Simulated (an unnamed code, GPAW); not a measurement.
# Optical response of a layer of NiHS2 (model structure)

Wanted: the polarisability per area and the absorbance of a NiHS2 (model structure) sheet. The cell was made here by substitution or stacking, whether or not such a phase is known. The cell is first relaxed with the unnamed code.

Program: GPAW 26.7.0. Level of theory: DFT, LDA, plane-wave PAW (GPAW data sets), scalar-relativistic, RPA, optical limit. Results are calculated unless marked as measured.

## 1. The starting structure

The cell holds 4 atoms: 1 Ni, 2 S and 1 H. Its edges and angles: a = 3.707 Å, b = 3.707 Å, c = 31.244 Å, α = 90.0°, β = 90.0°, γ = 60.0°. All O replaced by S in a single layer of NiHO2. Vacuum lies along c. The height across the vacuum is the one that the program set for its solve, not the one typed.

## 2. Relaxation

Spectra hang on bond lengths, so the cell is first brought to its minimum.

This step: DFT, LDA, plane-wave PAW, default files, scalar-relativistic, relaxation (unnamed code).

Input file input.yaml:

```yaml
crystal:
  lattice:
    - [3.7071127522, -2.9e-09, 0.0]
    - [1.8535563786, 3.2104538167, 0.0]
    - [0.0, 0.0, 18.99039193]
  atoms:
    - { symbol: Ni, position: [0.6666666667, 0.6666666667, 0.46700323], spin: 1.0 }
    - { symbol: S, position: [0.0, 0.0, 0.4020073] }
    - { symbol: S, position: [0.3333333333, 0.3333333333, 0.53354898] }
    - { symbol: H, position: [0.3333333333, 0.3333333333, 0.5979927] }
  periodic: [true, true, false]
magnetization:
  spin_polarized: true
kpoints:
  mp_grid: { grid: [7, 7, 1] }
scf:
  occupations: { method: fermi_dirac, width: 0.05 }
hamiltonian:
  xc: lda
output:
  forces: true
  stress: true
relax:
  f_tol: 0.02
  max_steps: 50
  cell: {}
```

Started as:

```sh
$ dft run input.yaml --threads 1 --pin off --max-ram 4096MiB --backend cpu --events-out ev --progress --plain --runs-dir out
```

Numbers of over 12 decimals in the logs are rounded to 6 here.

The program printed:

```text
Warning: crystal.periodic: the lattice vector that does not repeat stood 0.000° off the slab's normal, 18.990 Å along it as the deck builds it. The run solves the slab on a vector along the normal, 31.244 Å long, with every atom where it was (on the deck's vector they left 15.27 Å outside them, and the widest stretch free of ions among them is 1.26 Å). A fractional position that the run reports is one of the run's ce [...]
crystal.periodic: the lattice vector that does not repeat stood 0.000° off the slab's normal, 18.990 Å along it as the deck builds it. The run solves the slab on a vector along the normal, 31.244 Å long, with every atom where it was (on the deck's vector they left 15.27 Å outside them, and the widest stretch free of ions among them is 1.26 Å). A fractional position that the run reports is one of the run's cell, which [...]
Engine: dft, aarch64-unknown-linux-gnu
Pseudopotentials: kind: paw
Pseudopotential: Ni, paw, valence charge 18, recommended cutoff 420 eV (normal), Ni.paw
Pseudopotential: S, paw, valence charge 6, recommended cutoff 420 eV (normal), S.paw
Pseudopotential: H, paw, valence charge 1, recommended cutoff 420 eV (normal), H.paw
Functional definition: SPW92
  exchange = slater_x
  correlation = pw_c
Crystal: 4 atoms, lattice volume = 371.847 Å³
Basis set: ecut = 420 eV, 7293 PW (Γ)
Bands: 20, of which v1, the nominal top of the filled ones, is band 16 counted from 1 (15 counted from 0)
Symmetry: 6 space group operations
Space group: P3m1 (ITA 156), of the structure as read, at distance tolerance 7.2e-5 Å
Magnetic group: BNS 156.49 (UNI 1279), of the structure as read, at distance tolerance 7.2e-5 Å
k-points: 8 of 49 (time reversal used)
Non-local potential: Ni, projectors of the file, l = 0: 3, l = 1: 2, l = 2: 3, l = 3: 1
Non-local potential: S, projectors of the file, l = 0: 2, l = 1: 2, l = 2: 2
Non-local potential: H, projectors of the file, l = 0: 2, l = 1: 1
PAW form: soft (Blöchl's): semilocal exchange-correlation on the pseudo side does not see the compensation charge
PAW frozen core: Ni, regenerated for the run's functional, and the local potential with it (the file was generated under x = pbe(κ = 0.804, μ = 0.219515), c = pbe(β = 0.066725))
PAW frozen core: S, regenerated for the run's functional, and the local potential with it (the file was generated under x = pbe(κ = 0.804, μ = 0.219515), c = pbe(β = 0.066725))
PAW one-centre angular grid: Ni, 590 points (default); XC on 64 Gauss nodes
PAW one-centre angular grid: S, 110 points (default); XC on 64 Gauss nodes
PAW one-centre angular grid: H, 110 points (default); XC on 64 Gauss nodes
Initial density: superposition of atomic densities (neutral atoms: chi_scale 0, normalization atom)
Starting moments: Σ|m| = 1 μB on 1 of 4 sites
Initial wavefunctions: pseudopotential atomic-orbital guess
Functional: x = slater, c = lda
SCF iter   1: F=—  HF=-7526.581985 eV  |F-HF|=—  |Δ(HF+E_count)|=         —  Δρ=1.57e-2 (↑1.02e-2 ↓1.57e-2)  dr2=1.54e0  dr2_m=8.04e-2  M=1.001 μB ∫|m|=1.033 μB  β_m=0.30  ethr=3.10e-3  ⟨swp⟩=13.2  Hψ=2627  notcnv=0
Mixer restart at iter 1: flushing history
preconditioner: auto → LDOS  [metal: Δε(μ)=0.024 eV  Ē_g=8.350 eV  σ=0.050 eV  W_gap=0.12  n_scr=16 (ndim 8)  ℏωp=9.2 eV  f_vac=0.779  D(μ)=2.06/eV (n_scr^D=8)]
spin=Collinear: LDOS preconditioning applied to the charge; magnetization (m = ρ↑ − ρ↓) channel mixes plain (no charge-response kernel on spin).
SCF iter   2: F=—  HF=-7526.727949 eV  |F-HF|=—  |Δ(HF+E_count)|=   1.46e-1  Δρ=1.06e-2 (↑7.22e-3 ↓1.06e-2)  dr2=7.51e-1  dr2_m=4.02e-2  M=1.000 μB ∫|m|=1.033 μB  β_m=0.60  ethr=3.10e-3  ⟨swp⟩=2.6  Hψ=523  notcnv=0
SCF iter   3: F=—  HF=-7527.035602 eV  |F-HF|=—  |Δ(HF+E_count)|=   3.08e-1  Δρ=2.92e-3 (↑2.92e-3 ↓1.91e-3)  dr2=8.16e-3  dr2_m=1.69e-2  M=0.999 μB ∫|m|=1.035 μB  β_m=0.80  ethr=2.42e-3  ⟨swp⟩=5.7  Hψ=1018  notcnv=0  defer=2
SCF iter   4: F=—  HF=-7527.068495 eV  |F-HF|=—  |Δ(HF+E_count)|=         —  Δρ=3.61e-3 (↑2.17e-3 ↓3.61e-3)  dr2=9.61e-3  dr2_m=2.77e-2  M=0.988 μB ∫|m|=1.017 μB  β_m=0.80  ethr=2.63e-5  ⟨swp⟩=3.7  Hψ=866  notcnv=0
SCF iter   5: F=—  HF=-7527.069740 eV  |F-HF|=—  |Δ(HF+E_count)|=   1.24e-3  Δρ=1.39e-3 (↑1.39e-3 ↓5.37e-4)  dr2=3.64e-3  dr2_m=2.76e-3  M=0.987 μB ∫|m|=1.016 μB  β_m=0.90  ethr=2.63e-5  ⟨swp⟩=2.6  Hψ=603  notcnv=0
SCF iter   6: F=—  HF=-7527.070990 eV  |F-HF|=—  |Δ(HF+E_count)|=   1.25e-3  Δρ=1.27e-3 (↑5.69e-4 ↓1.27e-3)  dr2=8.13e-3  dr2_m=5.82e-4  M=0.984 μB ∫|m|=1.013 μB  β_m=0.80  ethr=1.17e-5  ⟨swp⟩=3.1  Hψ=766  notcnv=0
SCF iter   7: F=—  HF=-7527.068669 eV  |F-HF|=—  |Δ(HF+E_count)|=   2.32e-3  Δρ=5.71e-5 (↑5.71e-5 ↓4.82e-5)  dr2=3.33e-5  dr2_m=5.61e-7  M=0.985 μB ∫|m|=1.014 μB  β_m=0.74  ethr=1.17e-5  ⟨swp⟩=3.1  Hψ=700  notcnv=0
SCF iter   8: F=—  HF=-7527.068698 eV  |F-HF|=—  |Δ(HF+E_count)|=   2.91e-5  Δρ=1.25e-5 (↑1.25e-5 ↓9.69e-6)  dr2=5.46e-6  dr2_m=1.31e-7  M=0.985 μB ∫|m|=1.013 μB  β_m=0.81  ethr=1.07e-7  ⟨swp⟩=3.3  Hψ=731  notcnv=0
SCF iter   9: F=—  HF=-7527.068704 eV  |F-HF|=—  |Δ(HF+E_count)|=   5.71e-6  Δρ=6.90e-6 (↑5.15e-6 ↓6.90e-6)  dr2=3.11e-7  dr2_m=9.90e-8  M=0.985 μB ∫|m|=1.013 μB  β_m=0.88  ethr=1.76e-8  ⟨swp⟩=2.4  Hψ=491  notcnv=0
SCF iter  10: F=—  HF=-7527.068704 eV  |F-HF|=—  |Δ(HF+E_count)|=   7.79e-7  Δρ=2.66e-6 (↑1.18e-6 ↓2.66e-6)  dr2=3.31e-8  dr2_m=2.91e-9  M=0.985 μB ∫|m|=1.013 μB  β_m=0.94  ethr=1.00e-9  ⟨swp⟩=2.6  Hψ=574  notcnv=0
SCF iter  11: F=—  HF=-7527.068704 eV  |F-HF|=—  |Δ(HF+E_count)|=   3.11e-8  Δρ=2.11e-7 (↑2.11e-7 ↓2.02e-7)  dr2=7.69e-10  dr2_m=7.89e-12  M=0.985 μB ∫|m|=1.013 μB  β_m=0.89  ethr=1.07e-10  ⟨swp⟩=2.9  Hψ=599  notcnv=0
iter 12 did not close the SCF: its close was put off for the exchange–correlation potential of the local minority spin (scf_convergence_deferred on its scf_iter line)
SCF iter  12: F=-7527.068704 eV  HF=-7527.068704 eV  |F-HF|=9.91e-11  |Δ(HF+E_count)|=  4.64e-11  Δρ=1.05e-7 (↑1.04e-7 ↓1.05e-7)  dr2=1.33e-10  dr2_m=5.96e-13  M=0.985 μB ∫|m|=1.013 μB  β_m=0.80  ethr=2.48e-12  ⟨swp⟩=1.5  Hψ=1035  notcnv=0
SCF iter  13: F=-7527.068704 eV  HF=-7527.068704 eV  |F-HF|=7.28e-12  |Δ(HF+E_count)|=   2.53e-8  Δρ=2.43e-8 (↑2.43e-8 ↓2.25e-8)  dr2=1.63e-11  dr2_m=8.54e-14  M=0.985 μB ∫|m|=1.013 μB  ethr=1.00e-12  ⟨swp⟩=1.0  Hψ=890  notcnv=0
SCF 1 converged in 13 iterations: F = -7527.068704 eV  dr2 = 1.63e-11
  greatest PAW one-centre occupation: 1.002 electrons in one spin orbital (limit 2), on the Ni atom at site 0 (counted from 0), in its partial waves of l = 1
[...]
relax step   6: F+E_penalty+E_count = -7528.39678591 eV  Δ(F+E_penalty+E_count) = -4.045e-4 eV  max|allowed force component| = 1.271e-2 eV/Å  Δτ_max = 0.0042 Å  P = -0.004 N/m  Ω = 304.411 Å³  energy of the carried Pulay correction = +5.017e-3 eV  fix = [c, alpha, beta]  reactions: c -0.000 N/m  (9 SCF iters, dr2 threshold 4.00e-7 eV, accepted)
Initial wavefunctions: pseudopotential atomic-orbital guess (no wavefunctions were taken with the density)
iter 1 solved again at ethr=1.95e-6 eV; its pass at ethr=3.10e-3 eV (dr2=6.05e-4 eV) is discarded
SCF iter   1: F=—  HF=-7528.393665 eV  |F-HF|=—  |Δ(HF+E_count)|=         —  Δρ=9.31e-5 (↑9.29e-5 ↓9.31e-5)  dr2=4.35e-5  dr2_m=8.01e-11  M=0.000 μB ∫|m|=0.000 μB  β_m=0.65  ethr=1.95e-6  ⟨swp⟩=4.9  Hψ=3718  notcnv=0
preconditioner: auto → Resta (q_TF=auto, 1.864 Å⁻¹)  ε∞=2.4  [insulator: Δε(μ)=0.160 eV  Ē_g=8.567 eV  σ=0.050 eV  W_gap=0.66  n_scr=18 (ndim 8)  ℏωp=10.2 eV  f_vac=0.786  D(μ)=2.93/eV (n_scr^D=12)  ε∞_Penn≈2.4  vacuum switching on, ρ_ref=5.3e-3 e/Å³]
spin=Collinear: Resta preconditioning applied to the charge; magnetization (m = ρ↑ − ρ↓) channel mixes plain (no charge-response kernel on spin).
SCF iter   2: F=—  HF=-7528.393657 eV  |F-HF|=—  |Δ(HF+E_count)|=   8.45e-6  Δρ=9.43e-5 (↑9.43e-5 ↓9.41e-5)  dr2=8.47e-5  dr2_m=4.30e-11  M=0.000 μB ∫|m|=0.000 μB  β_m=0.30  ethr=1.40e-7  ⟨swp⟩=2.5  Hψ=598  notcnv=0
SCF iter   3: F=—  HF=-7528.393648 eV  |F-HF|=—  |Δ(HF+E_count)|=   9.09e-6  Δρ=3.02e-5 (↑3.01e-5 ↓3.02e-5)  dr2=1.88e-6  dr2_m=3.41e-11  M=0.000 μB ∫|m|=0.000 μB  β_m=0.42  ethr=1.40e-7  ⟨swp⟩=4.0  Hψ=790  notcnv=0
SCF iter   4: F=—  HF=-7528.393654 eV  |F-HF|=—  |Δ(HF+E_count)|=   6.00e-6  Δρ=1.22e-5 (↑1.22e-5 ↓1.21e-5)  dr2=5.43e-6  dr2_m=3.25e-11  M=0.000 μB ∫|m|=0.000 μB  β_m=0.42  ethr=6.06e-9  ⟨swp⟩=2.6  Hψ=568  notcnv=0
SCF iter   5: F=—  HF=-7528.393656 eV  |F-HF|=—  |Δ(HF+E_count)|=   1.65e-6  Δρ=8.85e-6 (↑8.85e-6 ↓8.70e-6)  dr2=9.92e-7  dr2_m=2.30e-11  M=0.000 μB ∫|m|=0.000 μB  β_m=0.69  ethr=6.06e-9  ⟨swp⟩=2.4  Hψ=440  notcnv=0
SCF iter   6: F=—  HF=-7528.393659 eV  |F-HF|=—  |Δ(HF+E_count)|=   3.03e-6  Δρ=1.87e-6 (↑1.84e-6 ↓1.87e-6)  dr2=3.00e-8  dr2_m=2.79e-12  M=0.000 μB ∫|m|=0.000 μB  β_m=0.68  ethr=3.20e-9  ⟨swp⟩=2.4  Hψ=630  notcnv=0
SCF iter   7: F=—  HF=-7528.393659 eV  |F-HF|=—  |Δ(HF+E_count)|=   1.60e-7  Δρ=5.93e-7 (↑5.73e-7 ↓5.93e-7)  dr2=3.45e-9  dr2_m=9.70e-13  M=0.000 μB ∫|m|=0.000 μB  β_m=0.72  ethr=9.67e-11  ⟨swp⟩=3.8  Hψ=847  notcnv=0
SCF iter   8: F=—  HF=-7528.393659 eV  |F-HF|=—  |Δ(HF+E_count)|=   1.12e-9  Δρ=4.52e-7 (↑4.52e-7 ↓4.19e-7)  dr2=2.74e-9  dr2_m=9.48e-13  M=0.000 μB ∫|m|=0.000 μB  β_m=0.75  ethr=1.11e-11  ⟨swp⟩=3.3  Hψ=709  notcnv=0
SCF iter   9: F=—  HF=-7528.393659 eV  |F-HF|=—  |Δ(HF+E_count)|=   3.03e-9  Δρ=1.31e-7 (↑1.31e-7 ↓1.14e-7)  dr2=2.49e-10  dr2_m=2.97e-13  M=0.000 μB ∫|m|=0.000 μB  β_m=0.87  ethr=8.83e-12  ⟨swp⟩=2.4  Hψ=498  notcnv=0
SCF iter  10: F=—  HF=-7528.393659 eV  |F-HF|=—  |Δ(HF+E_count)|=  5.17e-10  Δρ=4.14e-8 (↑4.14e-8 ↓3.38e-8)  dr2=2.18e-11  dr2_m=7.28e-14  M=0.000 μB ∫|m|=0.000 μB  β_m=0.74  ethr=1.00e-12  ⟨swp⟩=2.9  Hψ=658  notcnv=0
SCF iter  11: F=—  HF=-7528.393659 eV  |F-HF|=—  |Δ(HF+E_count)|=  5.46e-11  Δρ=9.87e-9 (↑9.87e-9 ↓8.81e-9)  dr2=1.35e-12  dr2_m=8.67e-15  M=0.000 μB ∫|m|=0.000 μB  β_m=0.85  ethr=1.00e-12  ⟨swp⟩=1.9  Hψ=455  notcnv=0
SCF iter  12: F=-7528.393659 eV  HF=-7528.393659 eV  |F-HF|=4.00e-11  |Δ(HF+E_count)|=  2.36e-11  Δρ=1.61e-8 (↑7.35e-9 ↓1.61e-8)  dr2=1.73e-12  dr2_m=5.98e-14  M=0.000 μB ∫|m|=0.000 μB  ethr=1.00e-12  ⟨swp⟩=6.8  Hψ=1865  notcnv=0
the starting moments were not kept: the SCF closed with an absolute magnetisation of 5.6e-7 μB, where they sum to 1 μB in size (1 site). That is at most 0.1 of that sum. Measured as dr2_m measures the in/out step, that magnetisation stands 3.9e-13 eV from none, at or under the dr2_threshold of 2.1e-11 eV: it is no larger than a step whose dr2_m would equal this threshold.
SCF 7 converged in 12 iterations: F = -7528.393659 eV  dr2 = 1.73e-12
  greatest PAW one-centre occupation: 1.001 electrons in one spin orbital (limit 2), on the Ni atom at site 0 (counted from 0), in its partial waves of l = 1
relax step   7: F+E_penalty+E_count = -7528.39365876 eV  Δ(F+E_penalty+E_count) = +3.127e-3 eV  max|allowed force component| = 1.122e-2 eV/Å  Δτ_max = 0.0000 Å  P = -0.023 N/m  Ω = 304.411 Å³  fix = [c, alpha, beta]  reactions: c -0.000 N/m  stress off target by 2.33e-2 N/m on what of the cell is left free  SCF on the basis re-selected at this cell (its energy is not comparable with the rows above)  (12 SCF iters)
basis re-selected at this cell: Δ(F+E_penalty+E_count) = +3.127e-3 eV, ΔP = -0.020 N/m vs the last step (what re-selecting the basis moved, of the pressure what is left beyond the Pulay correction that the steps carried, after the strain that the cell walked since its last selection, with what the two solves' SCF thresholds leave and, on support functions, any second-order correction that the steps lacked; it is no measure of the basis error at this ecutwfc). The dense FFT grid was sized anew with the basis: this SCF ran on 24×24×216 points, the steps before it on 25×25×216, so part of this shift can come from that change (see relax.cell in the input reference). [rest of the remark cut]
SCF converged after 12 iterations
Magnetization: 0.0000 μB (15.5000 up, 15.5000 down)
Absolute magnetization: 0.0000 μB (∫|ρ↑−ρ↓|, with the PAW one-centre terms)
Spin contamination: 0.0000 ħ² per cell (⟨S²⟩ above its minimum at these occupations)
Per-site moments (μB) at R_I (Å): [(3.4373312958223276e-7, 0.910528), (7.453412346253329e-8, 0.944247), (1.1485190203499063e-8, 0.573498), (1.294869474104069e-8, 0.573498)]
Free energy (F): -7528.393659 eV
Harris-Foulkes:  -7528.393659 eV  (|F-HF|=4.00e-11)
Internal energy: -7528.368435 eV  (E = F + TS)
E sigma→0 (E₀):  -7528.381047 eV
Entropy (-TS):   -0.025224 eV (-6.306 meV/atom)
Fermi energy:    -4.461849 eV
--- Per-component energies (eV) ---
  E_band       = -859.538146
  E_kinetic    = 511.568532
  E_local      = -64907.561446  (includes V_loc(G=0)·N_el)
  E_nonlocal   = 698.426032
  E_hartree    = 31834.444659
  E_xc         = -286.018974
  E_vxc        = -296.636715  (∫ρ·V_xc dr)
  E_paw        = -2699.638627  (= ΣΔE_a)
  E_vpaw       = -534.223012  (= ΣTr[D̂ρ^β])
  E_aug_tail   = -0.000705  (compensation charges beyond the density's cutoff)
  E_ewald      = 27319.671580
  E_core_change = 0.740516  (= ΣΔE_core)
  E_smearing   = -0.025224  (= −TS)
  E_closure    = -0.000000  (closes the sum)
  Σ components = -7528.393659   (vs F -7528.393659, Δ=0.00e0)
--- Forces (eV/Å), atoms counted from 1 ---
  atom   1  Ni     0.00000000     0.00000000     0.00105282
  atom   2  S      0.00000000     0.00000000    -0.00378586
  atom   3  S     -0.00000000    -0.00000000     0.01147465
  atom   4  H     -0.00000000    -0.00000000    -0.00773699
  max |Σ_I F_I| component: 1.00e-3 eV/Å
--- 2D stress c σ (N/m, compression-positive) ---
       -0.023284      -0.000000      -0.000000
       -0.000000      -0.023284      -0.000000
       -0.000000      -0.000000      -0.000000
  P = ½ c Tr σ = -0.0233 N/m
--- Relaxed structure (6 steps of the walk, 6 accepted, 1 SCFs on fresh bases) ---
  F+E_penalty+E_count = -7528.39365876 eV   max|allowed force component| = 1.122e-2 eV/Å   (the final SCF, on the basis selected at the relaxed cell)
  cell:  # Å, volume = 304.4114 Å³
    - [3.354162, -2.61790037368226e-9, 0]
    - [1.677081, 2.904790, 0]
    - [0, 0, 31.243679]
  atoms:
    - { symbol: Ni, position: [0.666667, 0.666667, 0.285681] }
    - { symbol: S, position: [-5.204170427930421e-17, 9.251858539620028e-18, 0.246615] }
    - { symbol: S, position: [0.333333, 0.333333, 0.319586] }
    - { symbol: H, position: [0.333333, 0.333333, 0.364085] }
```

Wall time 99 s (1 thread of Arm Neoverse V1, shared host); peak memory 0.51 GiB.

With the open boundary the program solves in a cell lengthened to 31.2 Å along the normal; volumes below are of that cell.

Relaxation path:

```
step  energy less that of the first step (eV)  largest force component (eV/Å)  volume (Å³)
   1                                   0.0000                          6.5896       371.85
   2                                  -0.8848                          2.7458       355.73
   3                                  -1.2472                          0.7223       321.14
   4                                  -1.3221                          0.2808       305.04
   5                                  -1.3277                          0.1162       305.01
   6                                  -1.3281                          0.0127       304.41
  7*                                  -1.3250                          0.0112       304.41
```

Relaxation steps marked * repeat the geometry before them on a plane-wave basis chosen anew for their cell, so energy and pressure can jump there.

The run keeps the 6 symmetry operations that it works with, so distortions that break them were not tested.

```csv
cell as run,before,after,change
a (Å),3.707,3.354,-9.5 %
b (Å),3.707,3.354,-9.5 %
```

The atoms that moved most (Å, along periodic axes as changes of fractional coordinates times the final cell, across vacuum about the mean position):

```
atom     dx     dy      dz  length
  S3  0.000  0.000  -0.147   0.147
  S2  0.000  0.000   0.071   0.071
 Ni1  0.000  0.000   0.057   0.057
  H4  0.000  0.000   0.019   0.019
```

Final coordinates:

```cif
data_structure
_symmetry_space_group_name_H-M 'P 1'
_symmetry_Int_Tables_number 1
_cell_length_a 3.3542
_cell_length_b 3.3542
_cell_length_c 31.2437
_cell_angle_alpha 90.000
_cell_angle_beta 90.000
_cell_angle_gamma 60.000
_cell_volume 304.41
loop_
_atom_site_label
_atom_site_type_symbol
_atom_site_fract_x
_atom_site_fract_y
_atom_site_fract_z
_atom_site_occupancy
Ni1 Ni 0.66667 0.66667 0.28568 1
S2 S 0.00000 0.00000 0.24661 1
S3 S 0.33333 0.33333 0.31959 1
H4 H 0.33333 0.33333 0.36409 1
```

The relaxation ends with a largest force component of 0.011 eV/Å. The starting moments have collapsed: the run ends non-magnetic.

[end of part 1 of 3]

[Machine, clock and banner lines and Python warnings are left out of the logs.]

[Logs are printed without paths, hosts, clocks, repeated set-up lines and the standing remarks that a program may print on its own settings, such as how far it seeks lower states.]

[Hosts, paths, dates, database ids (printed as entryN), source tags and the programs' standing remarks are cut or masked in the printed files.]
